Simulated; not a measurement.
Consider TlCl, space group Pm-3m.

```
Tl Cl
1.0
     4.04540    0.00000    0.00000
     0.00000    4.04540    0.00000
     0.00000    0.00000    4.04540
Tl Cl
1 1
Direct
  0.00000 0.00000 0.00000
  0.50000 0.50000 0.50000
```

Level of theory: DFT RPBE, scalar-relativistic, plane waves, PAW. Settings: cutoff 420 eV, 8×8×8 k-mesh, fixed occupations, 1×1×1 q-mesh. Only the zone centre was solved.

The database entry behind the starting cell differs from later determinations by our own check (0.1 to 0.3 % short, probably kX units), so it need not match the best structure at ambient conditions.

**Question.** What does the calculation give for the Born charge (rows field, columns displacement)?

Neutrality makes the Born charges add up to zero. The most electronegative element, Cl, alone carries negative charge. Mean Born charge (rows field, columns displacement): Tl1 1.88, Cl2 -1.88 e.

Born charge (rows field, columns displacement) (e), principal values of the symmetric part by kind of site:

```tsv
atom	atoms with these values	low	middle	high	mean
Tl1	1	1.88	1.88	1.88	1.88
Cl2	1	-1.88	-1.88	-1.88	-1.88
```

In full for Tl1:

```
1.88 0.00 0.00
0.00 1.88 0.00
0.00 0.00 1.88
```

Measured cost of this study's runs, whether or not they are used above (RPBE, TlCl, 2 atoms, cutoff 420 eV), all on 2 threads of Arm Neoverse V1, shared host:

| run | k-mesh | q-mesh | runs | wall time |
| --- | --- | --- | --- | --- |
| SCF | 6×6×6 | – | 1 | 0.72 s |
| cell relaxation | 8×8×8 | – | 2 | 3.7 to 5.8 s each |
| cell relaxation | 6×6×6 | – | 1 | 1.9 s |
| DFPT phonons | 8×8×8 | 1×1×1 | 1 | 25 s |

[Logs are printed without paths, hosts, clocks, repeated set-up lines and the standing remarks that a program may print on its own settings, such as how far it seeks lower states.]

[Hosts, paths, dates, database ids (printed as entryN), source tags and the programs' standing remarks are cut or masked in the printed files.]

[A step with changed settings may run another functional than the one named; its input shows which.]
